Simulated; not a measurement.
**Where H_F puts its levels in the gap of LiF (Fm-3m)**

Wanted: the transition levels of a hydrogen on a lattice site in LiF (Fm-3m), from a cell of 54 host atoms with 1 F taken out and 1 H put in.

Program: an electronic-structure code. Level of theory: place-levels on PBEsol runs: charge-transition levels and formation energies with image-charge correction and potential alignment at the atomic sites; PAW set soft_1. Results are calculated unless marked as measured.

### 1. The starting structure

The cell holds 54 atoms: 27 Li, 26 F and 1 H. Its edges and angles: a = 8.499 Å, b = 8.499 Å, c = 8.499 Å, α = 60.0°, β = 60.0°, γ = 60.0°. It derives from LiF (space group Fm-3m). Nearest the centre at fractional (0.500, 0.500, 0.500): H28 at 0.00 Å, Li47 at 2.00 Å, Li45 at 2.00 Å, Li51 at 2.00 Å, Li35 at 2.00 Å, Li33 at 2.00 Å, Li29 at 2.00 Å, F44 at 2.83 Å.

Structure file:

```xyz
54
Lattice="0.0000 6.0099 6.0099 6.0099 0.0000 6.0099 6.0099 6.0099 0.0000" Properties=species:S:1:pos:R:3 pbc="T T T"
Li    0.0000    0.0000    0.0000
F     2.0033    2.0033    2.0033
Li    2.0033    2.0033    0.0000
F     4.0066    4.0066    2.0033
Li    4.0066    4.0066    0.0000
F     6.0099    6.0099    2.0033
Li    2.0033    0.0000    2.0033
F     4.0066    2.0033    4.0066
Li    4.0066    2.0033    2.0033
F     6.0099    4.0066    4.0066
Li    6.0099    4.0066    2.0033
F     8.0132    6.0099    4.0066
Li    4.0066    0.0000    4.0066
F     6.0099    2.0033    6.0099
Li    6.0099    2.0033    4.0066
F     8.0132    4.0066    6.0099
Li    8.0132    4.0066    4.0066
F    10.0165    6.0099    6.0099
Li    0.0000    2.0033    2.0033
F     2.0033    4.0066    4.0066
Li    2.0033    4.0066    2.0033
F     4.0066    6.0099    4.0066
Li    4.0066    6.0099    2.0033
F     6.0099    8.0132    4.0066
Li    2.0033    2.0033    4.0066
F     4.0066    4.0066    6.0099
Li    4.0066    4.0066    4.0066
H     6.0099    6.0099    6.0099
Li    6.0099    6.0099    4.0066
F     8.0132    8.0132    6.0099
Li    4.0066    2.0033    6.0099
F     6.0099    4.0066    8.0132
Li    6.0099    4.0066    6.0099
F     8.0132    6.0099    8.0132
Li    8.0132    6.0099    6.0099
F    10.0165    8.0132    8.0132
Li    0.0000    4.0066    4.0066
F     2.0033    6.0099    6.0099
Li    2.0033    6.0099    4.0066
F     4.0066    8.0132    6.0099
Li    4.0066    8.0132    4.0066
F     6.0099   10.0165    6.0099
Li    2.0033    4.0066    6.0099
F     4.0066    6.0099    8.0132
Li    4.0066    6.0099    6.0099
F     6.0099    8.0132    8.0132
Li    6.0099    8.0132    6.0099
F     8.0132   10.0165    8.0132
Li    4.0066    4.0066    8.0132
F     6.0099    6.0099   10.0165
Li    6.0099    6.0099    8.0132
F     8.0132    8.0132   10.0165
Li    8.0132    8.0132    8.0132
F    10.0165   10.0165   10.0165
```

The host's dielectric constants go in as inputs: 2.09 for the electrons alone, 9.46 with the ions, from a response run on this crystal (DFPT, PBEsol) at that run's own cell.

The cell's shortest repeat is 8.5 Å.

### 2. What was run first

A transition level is the Fermi level at which two charge states cost the same, so each charge needs its own total energy, at its own relaxed structure.

Random displacements of about 0.05 Å break the site symmetry at the start, so that the relaxation can reach a distorted minimum if there is one. Forces are taken at one point at (¼, ¼, ¼). The cell holds 1 electron more than the neutral one, with a uniform background that keeps it neutral on the whole. The electron count is odd, so at least one spin is unpaired; this run locks the moment at 1 μB.

The sampling was tested on the host first: at the k-points planned (1x1x1 shifted 0.25 0.25 0.25) its energy lies 0.006 eV an atom from the dense-mesh value, under the bound of 0.02 eV set for this test; that bounds the host's error, not the defect's.

One state's input; the others differ in charge, spin, start and seed, and in occupations where the table says so.

Contents of qm1_M1.relax/input.yaml:

```yaml
crystal:
  lattice:
    - [0.0, 2.00329385, 2.00329385]
    - [2.00329385, 0.0, 2.00329385]
    - [2.00329385, 2.00329385, 0.0]
  atoms:
    - { symbol: Li, position: [0.0, 0.0, 0.0] }
    - { symbol: F, position: [0.5, 0.5, 0.5] }
  supercell: [3, 3, 3]
  defects: [{ substitution: { at: 27, symbol: H } }]
total_charge: -1
basis:
  ecutwfc: 420
  xc_grid: 2
hamiltonian:
  xc: pbesol
  pseudopotentials: { kind: paw, paw: { folder: soft_1 }, xc_functional: pbe }
kpoints:
  mp_grid: { grid: [1, 1, 1], shift: [0.25, 0.25, 0.25] }
magnetization:
  spin_polarized: true
  initial_magnetization: 1
  spin_locking: { lock_magnetization: hard }
scf:
  occupations: { method: fixed }
  max_iter: 100
output:
  forces: true
  charged_corrections: { epsilon: 2.09, static_epsilon: 9.46 }
relax:
  f_tol: 0.02
  max_steps: 80
  random_displacement: { amplitude: 0.05, seed: 3658 }
checkpoint:
  write: "../qm1_M1.relax.run"
  compress: false
  write_wavefunctions: true
  write_every: 100000
```

Run with:

```sh
$ dft run input.yaml --threads 4 --pin off --max-ram 7536MiB --backend cpu --events-out ev --progress --plain --runs-dir out
```

The relaxed structure is kept and the sampling changed to a 2×2×2 shifted mesh.

The run of this state that the levels use, under PBEsol:

Contents of qm1_M1.point/input.yaml:

```yaml
crystal:
  checkpoint: "../qm1_M1.relax.run"
  host: checkpoint
total_charge: -1
basis:
  ecutwfc: 420
  xc_grid: 2
hamiltonian:
  xc: pbesol
  pseudopotentials: { kind: paw, paw: { folder: soft_1 }, xc_functional: pbe }
kpoints:
  mp_grid: { grid: [2, 2, 2], shift: [0.5, 0.5, 0.5] }
magnetization:
  spin_polarized: true
  initial_magnetization: 1
  spin_locking: { lock_magnetization: hard }
scf:
  occupations: { method: fermi_dirac, width: 0.01 }
  max_iter: 100
output:
  forces: true
  eigenvalues: true
  charged_corrections:
    epsilon: 2.09
    static_epsilon: 9.46
    defect_position: [0.5, 0.5, 0.5]
  eigenstates: { localisation: true }
  populations: true
  efg: {}
  band_densities: [{ bands: [v1, v1] }, { bands: [c1, c1] }]
  write_density: true
  write_potential: true
  volumetric_format: npy
checkpoint:
  read: "../qm1_M1.relax.run"
  write: "../qm1_M1.point.run"
  compress: false
  write_wavefunctions: false
  write_every: 100000
```

Relaxations under PBEsol at one point at (¼, ¼, ¼); times on 4 threads of Arm Neoverse V1, shared host:

| charge | moment (μB) | occupations | outcome | steps | largest displacement against the far atoms (Å) | time |
| --- | --- | --- | --- | --- | --- | --- |
| −1 | 1 | fixed | converged | 4 | 0.01 | 28 s |
| 0 | 0 | fixed | converged | 4 | 0.01 | 13 s |
| +1 | 1 | fixed | converged | 5 | 0.20 | 32 s |

Single points under PBEsol at a 2×2×2 shifted mesh; times on 4 threads of Arm Neoverse V1, shared host:

| charge | moment (μB) | occupations | outcome | time |
| --- | --- | --- | --- | --- |
| −1 | 1 | fermi-dirac | converged | 65 s |
| 0 | 0 | fermi-dirac | converged | 27 s |
| +1 | 1 | fermi-dirac | converged | 57 s |

Distances (Å) from H28 to the nearest atoms after relaxation with PBEsol:

| charge | moment (μB) | 1. | 2. | 3. | 4. | 5. | 6. |
| --- | --- | --- | --- | --- | --- | --- | --- |
| −1 | 1 | Li 2.00 | Li 2.00 | Li 2.00 | Li 2.00 | Li 2.01 | Li 2.01 |
| 0 | 0 | Li 2.01 | Li 2.01 | Li 2.01 | Li 2.01 | Li 2.01 | Li 2.01 |
| +1 | 1 | Li 2.20 | Li 2.20 | Li 2.20 | Li 2.21 | Li 2.21 | Li 2.21 |

### 3. place-levels, PBEsol

A charged cell interacts with its images and the background, and its potential has another zero than the host's. place-levels removes the first by a point-charge model, screened by the static dielectric constant since the ions have relaxed around the charge, and the second by comparing potentials at atoms far from the defect.

The host is a run of the defect-free crystal in the same cutoffs, grids and k-points, so that basis and sampling errors cancel in part in the differences. The host is run in a cell of 2 atoms on a matching mesh. Its band edges are searched through the zone by a band path, so the gap is smaller than, or equal to, that on the mesh. Chemical potentials are energies per atom of F (F2 molecule) and H (H2 molecule), run with the same functional and cutoff.

Contents of levels.point.yaml:

```yaml
host:
  run: host.point.run
states: [qm1_M1.point.run, q0.point.run, qp1_M1.point.run]
geometry_from:
  qm1_M1.point.run: qm1_M1.relax.run
  q0.point.run: q0.relax.run
  qp1_M1.point.run: qp1_M1.relax.run
chemical_potentials:
  F:
    energy: -797.650638
    dataset: "<sha256 of the dataset>"
  H:
    energy: -15.609228
    dataset: "<sha256 of the dataset>"
epsilon: 2.09
static_epsilon: 9.46
vertical:
  - { from: qm1_M1.point.run, to: qm1_M1.point_neutral.run }
  - { from: qp1_M1.point.run, to: qp1_M1.point_neutral.run }
```

Run with:

```sh
$ dft place-levels levels.point.yaml -- --threads 4 --pin off --max-ram 7536MiB
```

Numbers of over 12 decimals in the logs are rounded to 6 here.

The program printed:

```text
[... repeated set-up lines and file paths are left out, and long positions are rounded to six places ...]
(+1/0) 1.899 eV above the valence edge, 7.159 eV under the conduction edge
(0/-1) 9.135 eV above the valence edge (+9.790 eV without the band-filling correction), in the conduction band
formation energy of charge +1: +3.250 eV with the Fermi level at the valence edge
formation energy of charge 0: +5.148 eV with the Fermi level at the valence edge
formation energy of charge -1: +14.284 eV with the Fermi level at the valence edge
vertical -1 to 0: no energy, since no alignment is typed
  the change from vertical[0].from (qm1_M1.point.run) to vertical[0].to (qm1_M1.point_neutral.run): by its potential at epsilon 2.09 it is spread over the cell along a vector, with an rms radius of about 5.6 Å (3.3 3.4 3.1 Å across the planes of the cell's [...]
vertical +1 to 0: no energy, since no alignment is typed
  the change from vertical[1].from (qp1_M1.point.run) to vertical[1].to (qp1_M1.point_neutral.run): by its potential at epsilon 2.09 it stands at 0.499 0.500 0.501, with an rms radius of about 0.9 Å (0.5 0.5 0.5 Å across the planes of the cell's vectors); [...]
  edges by pbesol, gap 9.057 eV; the host is sampled to repeats of 17.00 Å
  the defect's cells are sampled to repeats of 17.00 Å, like sampling
  charge +1: -26392.8596 eV with its correction of +0.154 eV, at epsilon 9.46, aligned at sites: -0.1364 eV, mean over 21 atomic sites at or beyond 4.25 Å from the defect at [0.5000, 0.5000, 0.5000], with +0.000000 for the charge's moments and without [...]
  charge 0: +0.000 eV for its dipole among its images, +0.000 omitted
  charge -1: -26379.1775 eV with its correction of +0.390 eV, at epsilon 9.46, aligned at sites: -0.1001 eV, mean over 21 atomic sites at or beyond 4.25 Å from the defect at [0.5000, 0.5000, 0.5000], with +0.000000 for the charge's moments and without [...]
  of states[2] (qp1_M1.point.run): its alignment with the host at atomic sites is doubtful: the cell is too small to show whether the defect's potential has decayed: take a larger one
  of states[1] (q0.point.run): its alignment with the host at atomic sites is doubtful: the cell is too small to show whether the defect's potential has decayed: take a larger one
  of states[0] (qm1_M1.point.run): it parts from the run at its places by a charge that spreads by about 3.4 Å along one vector (1.2 Å or more is wide), by its potential at epsilon 2.09, taken for that of held ions (one typed too small widens it), where the [...]
  of vertical[0].from (qm1_M1.point.run): its moments are held at its close (magnetization.spin_locking), by a field of 0.119 eV a Bohr magneton, and its energy and levels are of the state that this holds: a run that lets them go can end lower; [...]
```

It took 0.33 s on 4 threads of Arm Neoverse V1, shared host.

Under PBEsol the gap is 9.06 eV, (+1/0) 1.90, (0/−1) 9.14 (outside the gap) (with band filling) eV.

Levels between the charges placed, in eV above the valence top:

|  | gap (eV) | (+1/0) | (0/−1) |
| --- | --- | --- | --- |
| PBEsol | 9.06 | 1.90 | 9.14 |

Corrections by state:

| charge | moment (μB) | image terms and alignment (eV) | band filling (eV) | ε used | over the lowest of its charge, as the program ranks them, band filling apart (eV) |
| --- | --- | --- | --- | --- | --- |
| +1 | 1.0 | 0.154 | - | 9.46 | 0.000 |
| 0 | 0.0 | 0.000 | - | - | 0.000 |
| −1 | 1.0 | 0.390 | -0.655 | 9.46 | 0.000 |

The charged structures listed were also run neutral, and place-levels reads from each pair, by the potential or the spins, how wide the charge is by which they differ; that can be the carrier of either run.

| charge | rms radius (Å) | spread where it is widest against the cell (Å) | wide from (Å) | reading |
| --- | --- | --- | --- | --- |
| +1 | 0.9 | 0.53 | 1.20 | narrow |
| −1 | 5.6 | 3.35 | 1.20 | wide |

The neutral runs of these pairs need not share the spin of the lowest neutral state, and very wide values only mean spread over the cell.

From the program's caveats on the states, each cut to its opening words:

- charge +1 (1 μB), 0, −1 (1 μB): its alignment with the host at atomic sites is doubtful: the cell is too small to show whether the defect's potential has decayed: take a larger one
- charge −1 (1 μB): it parts from the run at its places by a charge that spreads by about 3.4 Å along one vector (1.2 Å or more is wide), by its potential at epsilon 2.09, taken [...]
- charge −1 (1 μB): a band-filling correction moves a carrier to the host's band edge, which changes its energy by -0.655 eV
- charge −1 (1 μB): its moments are held at its close (magnetization.spin_locking), by a field of 0.119 eV a Bohr magneton, and its energy and levels are of the state that this [...]

Chemical potentials of the elements' reference phases, run alike. Formation energy by charge state (elemental references; gap 9.06 eV):

| charge | at valence top (eV) | at conduction bottom (eV) | correction included (eV) |
| --- | --- | --- | --- |
| +1 | 3.25 | 12.31 | 0.15 |
| 0 | 5.15 | 5.15 | 0.00 |
| −1 | 14.28 | 5.23 | -0.26 |

Fermi level (eV), lowest formation energy (eV) and a bar from the least value:
```
     0.00       3.25 
     0.82       4.07 #############
     1.65       4.90 ##########################
     2.47       5.15 ##############################
     3.29       5.15 ##############################
     4.11       5.15 ##############################
     4.94       5.15 ##############################
     5.77       5.15 ##############################
     6.59       5.15 ##############################
     7.41       5.15 ##############################
     8.23       5.15 ##############################
     9.06       5.15 ##############################
```

### 4. Effect of the sampling

The relaxations' own energies give the levels at their sampling, for comparison.

Contents of levels.relax_mesh.yaml:

```yaml
host:
  run: host.relax.run
states: [qm1_M1.relax.run, q0.relax.run, qp1_M1.relax.run]
chemical_potentials:
  F:
    energy: -797.650638
    dataset: "<sha256 of the dataset>"
  H:
    energy: -15.609228
    dataset: "<sha256 of the dataset>"
```

Run with:

```sh
$ dft place-levels levels.relax_mesh.yaml -- --threads 4 --pin off --max-ram 7536MiB
```

The program printed:

```text
(+1/0) 1.827 eV above the valence edge, 7.221 eV under the conduction edge
[...]
formation energy of charge +1: +3.232 eV with the Fermi level at the valence edge
formation energy of charge 0: +5.059 eV with the Fermi level at the valence edge
formation energy of charge -1: +14.186 eV with the Fermi level at the valence edge
  edges by pbesol, gap 9.049 eV; the host is sampled to repeats of 8.50 Å
[... the lines on each state left out ...]
```

Wall time 0.11 s (4 threads).

Levels between neighbouring charges, in eV above the valence top:

|  | gap (eV) | (+1/0) | (0/−1) |
| --- | --- | --- | --- |
| one point at (¼, ¼, ¼) | 9.05 | 1.83 | 9.13 |
| a 2×2×2 shifted mesh | 9.06 | 1.90 | 9.14 |

Going from one point at (¼, ¼, ¼) to a 2×2×2 shifted mesh moves the levels that carry no band-filling term by up to 0.07 eV and formation energies against the elements by up to 0.10 eV; band-filling terms, which differ between samplings, are in these energies.

### 5. Levels against the band edges, r2SCAN

r2SCAN on the same structure is run to see how far the result rests on the functional, though not on the errors that semilocal functionals share; the sampling changes too, to one point at (¼, ¼, ¼), so differences hold both changes.

Contents of qm1_M1.r2scan/input.yaml:

```yaml
crystal:
  checkpoint: "../qm1_M1.relax.run"
  host: checkpoint
total_charge: -1
basis:
  ecutwfc: 500
  xc_grid: 2
hamiltonian:
  xc: r2scan
  pseudopotentials: { kind: paw, paw: { folder: soft_1 } }
kpoints:
  mp_grid: { grid: [1, 1, 1], shift: [0.25, 0.25, 0.25] }
magnetization:
  spin_polarized: true
  initial_magnetization: 1
  spin_locking: { lock_magnetization: hard }
scf:
  occupations: { method: fermi_dirac, width: 0.01 }
  max_iter: 100
output:
  forces: true
  eigenvalues: true
  charged_corrections:
    epsilon: 2.09
    static_epsilon: 9.46
    defect_position: [0.5, 0.5, 0.5]
checkpoint:
  write: "../qm1_M1.r2scan.run"
  compress: false
  write_wavefunctions: false
  write_every: 100000
```

Run time: 35 s. Hardware: 4 threads; peak memory 1.5 GiB.

Contents of levels.r2scan.yaml:

```yaml
host:
  run: host.r2scan.run
  levels_from: { run: edges.r2scan.run }
states: [qm1_M1.r2scan.run, q0.r2scan.run, qp1_M1.r2scan.run]
geometry_from:
  qm1_M1.r2scan.run: qm1_M1.relax.run
  q0.r2scan.run: q0.relax.run
  qp1_M1.r2scan.run: qp1_M1.relax.run
chemical_potentials:
  F:
    energy: -806.862156
    dataset: "<sha256 of the dataset>"
  H:
    energy: -15.945394
    dataset: "<sha256 of the dataset>"
```

Run with:

```sh
$ dft place-levels levels.r2scan.yaml -- --threads 4 --pin off --max-ram 7536MiB
```

The program printed:

```text
(+1/0) 2.269 eV above the valence edge, 7.949 eV under the conduction edge
[...]
formation energy of charge +1: +3.177 eV with the Fermi level at the valence edge
formation energy of charge 0: +5.446 eV with the Fermi level at the valence edge
formation energy of charge -1: +15.741 eV with the Fermi level at the valence edge
  edges by r2scan of host.levels_from (edges.r2scan.run), its mesh sampled to repeats of 34.00 Å (the valence edge +0.005 eV and the conduction edge -0.218 eV from those of the host's own run), gap 10.218 eV; the host is sampled to repeats of 8.50 Å
[... the lines on each state left out ...]
```

It took 0.23 s on 4 threads.

Under r2SCAN the gap is 10.22 eV, (+1/0) 2.27, (0/−1) 10.29 (outside the gap) (with band filling) eV.

### 6. A changed set-up

In this try the input is made faulty on purpose, to show what that does.

A choice is tested by changing it alone.

levels.try0.yaml is levels.point.yaml with these lines changed:

```diff
-static_epsilon: 9.46
+static_epsilon: 2.09
```

Run with:

```sh
$ dft place-levels levels.try0.yaml -- --threads 4 --pin off --max-ram 7536MiB
```

The program printed:

```text
(+1/0) 1.211 eV above the valence edge, 7.846 eV under the conduction edge
[...]
formation energy of charge +1: +3.937 eV with the Fermi level at the valence edge
formation energy of charge 0: +5.148 eV with the Fermi level at the valence edge
formation energy of charge -1: +14.284 eV with the Fermi level at the valence edge
vertical -1 to 0: no energy, since no alignment is typed
vertical +1 to 0: no energy, since no alignment is typed
  edges by pbesol, gap 9.057 eV; the host is sampled to repeats of 17.00 Å
[... the lines on each state left out ...]
```

Elapsed: 0.33 s, on 4 threads of Arm Neoverse V1, shared host.

The change: the electronic dielectric constant for relaxed ions.

Levels in eV above the valence top; the changed ones are not the defect's:

|  | gap (eV) | (+1/0) | (0/−1) |
| --- | --- | --- | --- |
| changed | 9.06 | 1.21 | 9.14 |
| as set up | 9.06 | 1.90 | 9.14 |

The largest shift is 0.69 eV, band-filling terms included.

### 7. The ladder

Levels between neighbouring charges, in eV above each run's own valence top:

|  | gap (eV) | (+1/0) | (0/−1) | CPU time a state at this stage (restarts are quicker than cold starts) |
| --- | --- | --- | --- | --- |
| PBEsol, 2×2×2 shifted mesh | 9.06 | 1.90 | 9.14 | 3.1 min |
| r2SCAN on PBEsol structures, (¼, ¼, ¼) | 10.22 | 2.27 | 10.29 | 1.7 min |

### 8. Outcome

* gap of the host: 9.06 eV (PBEsol)
* level (plus 1/0): 1.90 eV above the valence top
* level (0/minus 1): 9.14 eV above the valence top, past the conduction bottom (9.79 eV above the valence top without the band-filling term)
* lowest of the charges placed, just above the valence top (0.02 eV): +1
* lowest of the charges placed, just below the conduction bottom (0.02 eV): 0
* lowest formation energy at mid-gap of the charges run, elemental references: 5.15 eV

In words: Of the charges placed (−1, 0 and +1), the lowest changes at 1.90 eV (+1/0) above the valence top, in a gap of 9.06 eV. Charges above +1 were not placed, so these runs say nothing of levels that involve them. States placed: +1 at 1 μB; 0 at 0 μB; −1 at 1 μB. Other spin states or structures, where not listed, weren't placed. The program finds carriers beyond a band edge of the host and adds a band-filling term at charge −1 (-0.65 eV); steps to such a charge show no bound level, and a defect level inside a band would be read the same way. H is taken at its element; compounds, which aren't counted here, bound the chemical potentials and would shift these formation energies. Going from one point at (¼, ¼, ¼) to a 2×2×2 shifted mesh moves the levels that carry no band-filling term by up to 0.07 eV and formation energies against the elements by up to 0.10 eV; band-filling terms, which differ between samplings, are in these energies. The program doubts the alignment of potentials for at least one state, a sign that the cell is small. What this leaves open: the images are only 8.5 Å apart; PBEsol makes the gap too small and tends to spread out bound carriers; where a gas molecule sets a chemical potential or the host's formation energy, its binding is uncorrected; force components of up to 0.11 eV/Å remain in a run at the final settings.

[Logs are printed without paths, hosts, clocks, repeated set-up lines and the standing remarks that a program may print on its own settings, such as how far it seeks lower states.]

[Hosts, paths, dates, database ids (printed as entryN), source tags and the programs' standing remarks are cut or masked in the printed files.]

[Where a table of states has a column of steps, it counts the stored structures, which are thinned; the runs took as many ionic steps or more.]

[A defect's name tells the site on which it was built; relaxed atoms can leave that site.]

[For some hosts the program warned that the k-mesh of the response run may be too coarse for force constants and the static dielectric constant; such warnings are not shown here.]
